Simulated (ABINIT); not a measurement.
# WN2 (P-6m2): G0W0 in ABINIT against the k mesh, part 2 of 2

Aim: move the k mesh of a G0W0 run on WN2 (P-6m2) over a wide range.

ABINIT 10.8.3; LDA and many-body steps on it, plane waves. Known limits of the many-body steps: not at the basis limit; no spin-orbit coupling; coarse k mesh.

So far. Step 4 (Empty states on the mesh, 6×6×4 mesh, 27 bands): On this mesh the gap is 1.260 eV. Step 5 (Screening, 3×3×2 mesh, 23 bands, screening to 106.1 eV): Local fields lower ε∞ by 8 %. On a Γ-centred mesh this coarse the value itself is usually too large, while a short band sum pulls it down.

## 7. Screening, 3×3×4 mesh, 23 bands, screening to 106.1 eV

This step: RPA screening on LDA, plane waves, norm-conserving pseudopotentials.

File run.abi:

```
acell 3*1.0 Angstrom
rprim 
  2.916411721865 -0.000000000017 0.000000000000
  -1.458205860918 2.525686639039 0.000000000000
  0.000000000000 0.000000000000 3.901108730000
ntypat 2
znucl 74 7
natom 3
typat 1 2 2
xred 
  0.666666666667 0.333333333333 0.500000000000
  0.000000000000 -0.000000000000 0.818249040000
  0.000000000000 -0.000000000000 0.181750960000
pp_dirpath "pseudos"
pseudos "W.upf, N.upf"
ecut 36
ngkpt 3 3 4
nshiftk 1
shiftk 0 0 0
kptopt 1
chksymbreak 0
istwfk *1
occopt 1
irdwfk 1
optdriver 3
nband 23
ecuteps 3.9
inclvkb 2
awtr 1
symchi 1
indata_prefix "in"
outdata_prefix "out"
tmpdata_prefix "tmp"
```

Run with:

```console
$ OMP_NUM_THREADS=1 mpirun -n 4 abinit run.abi > log
```

Numbers of over 12 decimals in the logs are rounded to 6 here.

What it wrote:

```text
.Version 10.8.3 of ABINIT. v10.8.2 released Aug 2026.

 Symmetries : space group P-6 m 2 (#187); Bravais hP (primitive hexag.)
[... echo of the input left out ...]
== DATASET  1 ==================================================================
-   mpi_nproc: 4, omp_nthreads: 1 (-1 if OMP is not activated)

--- !DatasetInfo
iteration_state: {dtset: 1, }
dimensions: {natom: 3, nkpt: 9, mband: 23, nsppol: 1, nspinor: 1, nspden: 1, mpw: 2041, }
cutoff_energies: {ecut:  36.0, pawecutdg:  -1.0, }
electrons: {nelect:   2.40000000E+01, charge:   0.00000000E+00, occopt:   1.00000000E+00, tsmear:   1.00000000E-02, }

 SCREENING: Calculation of the susceptibility and dielectric matrices

 Based on a program developped by R.W. Godby, V. Olevano, G. Onida, and L. Reining.
 Incorporated in ABINIT by V. Olevano, G.-M. Rignanese, and M. Torrent.
.Using double precision arithmetic ; gwpc =  8

[... cell and pseudopotentials left out ...]
--------------------------------------------------------------------------------

 ==== K-mesh for the wavefunctions ====
 Number of points in the irreducible wedge :     9
[... list of points left out ...]
 Together with 12 symmetry operations and time-reversal symmetry
 yields    36 points in the full Brillouin Zone.

 ==== Q-mesh for the screening function ====
 Number of points in the irreducible wedge :     9
[... list of points left out ...]
 Together with 12 symmetry operations and time-reversal symmetry
 yields    36 points in the full Brillouin Zone.

 setmesh: FFT mesh size selected  =    18x   18x   27
          total number of points  =         8748

 vcoul_init : cutoff-mode = AUXILIARY_FUNCTION
 q-points for optical limit:   1
     1)      0.000010    0.000020    0.000030

- screening: taking advantage of time-reversal symmetry
- Maximum band index for partially occupied states nbvw = 12
- Remaining bands to be divided among processors   nbcw = 11
- Number of bands treated by each node ~2

 Number of electrons calculated from density =   24.0000; Expected =   24.0000
 average of density, n =  0.123765
 r_s =    1.2448
 omega_plasma =   33.9355 [eV]

 calculating chi0 at frequencies [eV] :
  1    0.000000E+00    0.000000E+00
  2    0.000000E+00    3.393554E+01

--------------------------------------------------------------------------------
  q-point number  1        q = ( 0.000000, 0.000000, 0.000000) [r.l.u.]
--------------------------------------------------------------------------------
[... chi0 elements left out ...]
 For q-point:  0.000010 0.000020 0.000030
  dielectric constant =  17.0825
  dielectric constant without local fields =  18.4097

  Average fulfillment of the sum rule on Im[epsilon] for q-point    1 :     25.88  [%]
[... wings left out ...]
  q-point number  2        q = ( 0.333333, 0.000000, 0.000000) [r.l.u.]
--------------------------------------------------------------------------------
[... chi0 elements left out ...]
  Average fulfillment of the sum rule on Im[epsilon] for q-point    2 :     43.52  [%]

 [... 7 further q-points ...]
```

Wall time 3.6 s (4 MPI ranks of Arm Neoverse V1, shared host); peak memory 0.37 GiB.

This step gave:

| Quantity | Value |
| --- | --- |
| ε∞ with local fields, on this mesh, along the program's q direction | 17.08 |
| the same without local fields | 18.41 |
| plasma frequency | 33.94 eV |
| plane waves in the screening matrix | 73 |

## 8. 3×3×4

The self-energy is evaluated for the states that the input lists, and the levels follow from it, in one-shot runs by the linearised quasiparticle equation.

This step: G0W0 on LDA, plane waves, norm-conserving pseudopotentials.

Changes to run.abi since step 7:

```diff
@@ -24,8 +24,19 @@
 irdwfk 1
-optdriver 3
+optdriver 4
 nband 23
+gwcalctyp 0
+ecutsigx 36
+symsigma 1
+nkptgw 3
+kptgw 
+  0.3333333333 0.3333333333 0.5000000000
+  0.3333333333 0.3333333333 0.0000000000
+  0.0000000000 0.0000000000 0.0000000000
+bdgw 
+  11 14
+  11 14
+  10 14
 ecuteps 3.9
-inclvkb 2
-awtr 1
-symchi 1
+irdscr 1
+ppmodel 1
 indata_prefix "in"
```

What it wrote:

```text
.Version 10.8.3 of ABINIT. v10.8.2 released Aug 2026.

 Symmetries : space group P-6 m 2 (#187); Bravais hP (primitive hexag.)
[... echo of the input left out ...]
== DATASET  1 ==================================================================
-   mpi_nproc: 4, omp_nthreads: 1 (-1 if OMP is not activated)

--- !DatasetInfo
iteration_state: {dtset: 1, }
dimensions: {natom: 3, nkpt: 9, mband: 23, nsppol: 1, nspinor: 1, nspden: 1, mpw: 2041, }
cutoff_energies: {ecut:  36.0, pawecutdg:  -1.0, }
electrons: {nelect:   2.40000000E+01, charge:   0.00000000E+00, occopt:   1.00000000E+00, tsmear:   1.00000000E-02, }

 SIGMA: Calculation of the GW corrections

 Based on a program developped by R.W. Godby, V. Olevano, G. Onida, and L. Reining.
 Incorporated in ABINIT by V. Olevano, G.-M. Rignanese, and M. Torrent.
.Using double precision arithmetic ; gwpc =  8

[... cell and pseudopotentials left out ...]
--------------------------------------------------------------------------------

 ==== K-mesh for the wavefunctions ====
 Number of points in the irreducible wedge :     9
[... list of points left out ...]
 Together with 12 symmetry operations and time-reversal symmetry
 yields    36 points in the full Brillouin Zone.

 ==== Q-mesh for screening function ====
 Number of points in the irreducible wedge :     9
[... list of points left out ...]
 Together with 12 symmetry operations and time-reversal symmetry
 yields    36 points in the full Brillouin Zone.

 vcoul_init : cutoff-mode = AUXILIARY_FUNCTION
 q-points for optical limit:   1
     1)      0.000010    0.000020    0.000030
 setmesh: FFT mesh size selected  =    25x   25x   40
          total number of points  =        25000

 Number of electrons calculated from density =   24.0000; Expected =   24.0000
[...]
number of plane-waves for wavefunctions          2041
 number of bands                                    23
 number of q-points in IBZ                           9
 number of frequencies                               2
 number of real frequencies                          1
 number of imag frequencies                          1

 matrix elements of self-energy operator (all in [eV])

 Perturbative Calculation

--- !SelfEnergy_ee
iteration_state: {dtset: 1, }
kpoint     : [   0.333,    0.333,    0.500, ]
spin       : 1
KS_gap     :    1.652
QP_gap     :    2.051
Delta_QP_KS:    0.400
data: !SigmaeeData |
     Band     E0 <VxcDFT>   SigX SigC(E0)      Z dSigC/dE  Sig(E)    E-E0       E
       11  10.580 -15.275 -17.954   3.661   0.807  -0.239 -14.482   0.793  11.372
       12  14.224 -17.990 -18.782   2.523   0.808  -0.238 -16.592   1.399  15.622
       13  15.875 -17.786 -12.303  -3.273   0.814  -0.229 -15.988   1.798  17.674
[...]
--- !SelfEnergy_ee
iteration_state: {dtset: 1, }
kpoint     : [   0.333,    0.333,    0.000, ]
spin       : 1
KS_gap     :    2.046
QP_gap     :    2.864
Delta_QP_KS:    0.818
data: !SigmaeeData |
     Band     E0 <VxcDFT>   SigX SigC(E0)      Z dSigC/dE  Sig(E)    E-E0       E
[...]
--- !SelfEnergy_ee
iteration_state: {dtset: 1, }
kpoint     : [   0.000,    0.000,    0.000, ]
spin       : 1
KS_gap     :    2.511
QP_gap     :    3.102
Delta_QP_KS:    0.591
data: !SigmaeeData |
     Band     E0 <VxcDFT>   SigX SigC(E0)      Z dSigC/dE  Sig(E)    E-E0       E
[...]
13  15.556 -17.597 -12.717  -2.436   0.814  -0.228 -15.606   1.990  17.547
       14  15.556 -17.597 -12.717  -2.436   0.814  -0.228 -15.606   1.990  17.547

== END DATASET(S) ==============================================================
================================================================================

 -outvars: echo values of variables after computation  --------
           etotal      0.0000000000E+00
            nband          23
             nkpt           9
          spgroup         187
 [... the other variables as echoed above ...]

 Calculation completed.
```

Elapsed: 2.9 s, on 4 MPI ranks; peak memory 0.09 GiB; 11 s of CPU time.

This step gave:

```yaml
g0w0_gap_on_the_points_computed: 1.808 eV
starting_gap_on_the_mesh: 1.260 eV
k_of_the_valence_top: 0.3333, 0.3333, 0.5
k_of_the_conduction_bottom: 0.3333, 0.3333, 0
z_at_the_valence_top: 0.808
z_at_the_conduction_bottom: 0.818
least_direct_g0w0_gap_on_the_computed_points: 2.052 eV
```

The gap on the mesh goes from 1.26 eV to 1.81 eV, a correction of +0.55 eV.

## 9. Screening, 6×6×4 mesh, 23 bands, screening to 106.1 eV

This step: RPA screening on LDA, plane waves, norm-conserving pseudopotentials.

Changes to run.abi since step 8:

```diff
@@ -16,3 +16,3 @@
 ecut 36
-ngkpt 3 3 4
+ngkpt 6 6 4
 nshiftk 1
@@ -24,19 +24,8 @@
 irdwfk 1
-optdriver 4
+optdriver 3
 nband 23
-gwcalctyp 0
-ecutsigx 36
-symsigma 1
-nkptgw 3
-kptgw 
-  0.3333333333 0.3333333333 0.5000000000
-  0.3333333333 0.3333333333 0.0000000000
-  0.0000000000 0.0000000000 0.0000000000
-bdgw 
-  11 14
-  11 14
-  10 14
 ecuteps 3.9
-irdscr 1
-ppmodel 1
+inclvkb 2
+awtr 1
+symchi 1
 indata_prefix "in"
```

What it wrote:

```text
.Version 10.8.3 of ABINIT. v10.8.2 released Aug 2026.

 Symmetries : space group P-6 m 2 (#187); Bravais hP (primitive hexag.)
[... echo of the input left out ...]
== DATASET  1 ==================================================================
-   mpi_nproc: 4, omp_nthreads: 1 (-1 if OMP is not activated)

--- !DatasetInfo
iteration_state: {dtset: 1, }
dimensions: {natom: 3, nkpt: 21, mband: 23, nsppol: 1, nspinor: 1, nspden: 1, mpw: 2041, }
cutoff_energies: {ecut:  36.0, pawecutdg:  -1.0, }
[...]
--------------------------------------------------------------------------------
[... chi0 elements left out ...]
 For q-point:  0.000010 0.000020 0.000030
  dielectric constant =  13.1916
  dielectric constant without local fields =  14.0722

  Average fulfillment of the sum rule on Im[epsilon] for q-point    1 :     25.85  [%]
[... wings left out ...]
  q-point number  2        q = ( 0.166667, 0.000000, 0.000000) [r.l.u.]
--------------------------------------------------------------------------------
[... chi0 elements left out ...]
  Average fulfillment of the sum rule on Im[epsilon] for q-point    2 :     60.85  [%]

 [... 19 further q-points ...]
```

It took 12 s on 4 MPI ranks; peak memory 0.5 GiB.

This step gave:

```yaml
eps_infinity_with_local_fields_on_this_mesh_along_the_program_s_q_direction: 13.19
the_same_without_local_fields: 14.07
plasma_frequency: 33.94 eV
plane_waves_in_the_screening_matrix: 73
```

## 10. 6×6×4

This step: G0W0 on LDA, plane waves, norm-conserving pseudopotentials.

Changes to run.abi since step 9:

```diff
@@ -24,8 +24,19 @@
 irdwfk 1
-optdriver 3
+optdriver 4
 nband 23
+gwcalctyp 0
+ecutsigx 36
+symsigma 1
+nkptgw 3
+kptgw 
+  0.3333333333 0.3333333333 0.5000000000
+  0.3333333333 0.3333333333 0.0000000000
+  0.0000000000 0.0000000000 0.0000000000
+bdgw 
+  11 14
+  11 14
+  10 14
 ecuteps 3.9
-inclvkb 2
-awtr 1
-symchi 1
+irdscr 1
+ppmodel 1
 indata_prefix "in"
```

What it wrote:

```text
.Version 10.8.3 of ABINIT. v10.8.2 released Aug 2026.

 Symmetries : space group P-6 m 2 (#187); Bravais hP (primitive hexag.)
[... echo of the input left out ...]
== DATASET  1 ==================================================================
-   mpi_nproc: 4, omp_nthreads: 1 (-1 if OMP is not activated)

--- !DatasetInfo
iteration_state: {dtset: 1, }
dimensions: {natom: 3, nkpt: 21, mband: 23, nsppol: 1, nspinor: 1, nspden: 1, mpw: 2041, }
cutoff_energies: {ecut:  36.0, pawecutdg:  -1.0, }
[...]
Band     E0 <VxcDFT>   SigX SigC(E0)      Z dSigC/dE  Sig(E)    E-E0       E
[...]
13  15.556 -17.590 -12.744  -2.606   0.810  -0.235 -15.775   1.815  17.371
       14  15.556 -17.590 -12.744  -2.606   0.810  -0.235 -15.775   1.815  17.371

== END DATASET(S) ==============================================================
================================================================================

 -outvars: echo values of variables after computation  --------
           etotal      0.0000000000E+00
            nband          23
             nkpt          21
          spgroup         187
 [... the other variables as echoed above ...]

 Calculation completed.
```

Run time: 3.6 s. Hardware: 4 MPI ranks; peak memory 0.45 GiB.

Numbers from this step:

```yaml
g0w0_gap_on_the_points_computed: 1.742 eV
starting_gap_on_the_mesh: 1.260 eV
k_of_the_valence_top: 0.3333, 0.3333, 0.5
k_of_the_conduction_bottom: 0.3333, 0.3333, 0
least_direct_g0w0_gap_on_the_computed_points: 2.017 eV
```

Against the run before, the gap moves by −0.066 eV.

## 11. The runs together

Times are wall times on 4 MPI ranks of Arm Neoverse V1, shared host, good to a factor of about two. A run's time includes the screening step that it read.

```
  run   mesh  bands  screening cutoff (eV)  DFT gap (eV)  gap on the mesh (eV)  direct (eV)  ε∞ used   time
3×3×2  3×3×2     23                  106.1         1.260                 1.750        1.999    19.14  5.6 s
3×3×4  3×3×4     23                  106.1         1.260                 1.808        2.052    17.08  6.5 s
6×6×4  6×6×4     23                  106.1         1.260                 1.742        2.017    13.19   16 s
```

## 12. Summary of results

| Quantity | Value |
| --- | --- |
| 3×3×2 | 1.750 eV |
| 3×3×4 | 1.808 eV |
| 6×6×4 | 1.742 eV |
| known limits | not at the basis limit; no spin-orbit coupling; coarse k mesh |

**Reading.** The setting moved: k mesh. From 3×3×2 to 6×6×4 the gap moves by −0.01 eV, for 2.8 times the time, not steadily: it passes through 1.81 eV. The last step still moves it by −0.066 eV. Bands and screening cutoff are coupled, so a series along one setting does not show full convergence. Bands and cutoff are finite, so the gap is not at the basis limit. The miss can reach some tenths of an eV and take either sign; the mesh is an error of its own. In the G0W0 runs levels were corrected at 3 k points alone, so a gap called «on the mesh» is the least over those, and an edge elsewhere would be missed. The 3×3×2 mesh is coarse for this cell, which bears on the long-range parts of exchange and screening. The many-body steps are scalar-relativistic: spin-orbit coupling is not in them.

[Paths, hosts, dates, memory and timing lines, banners, echoed tables and standing remarks are left out of the program output.]

[Logs are printed without paths, hosts, clocks, repeated set-up lines and the standing remarks that a program may print on its own settings, such as how far it seeks lower states.]

[Runs of the session that timed out or met a known fault of the program may be left out.]

[Hosts, paths, dates, database ids (printed as entryN), source tags and the programs' standing remarks are cut or masked in the printed files.]

[G0W0 gaps are taken among the corrected bands and points alone; a level outside them can change the order at an edge.]

[Where the unnamed code stands beside ABINIT at settings called matched, ABINIT's density can come from a denser mesh and the files from another edition; pairs whose starting gaps differed by over 0.03 eV were left out, so agreement reads better than it is.]
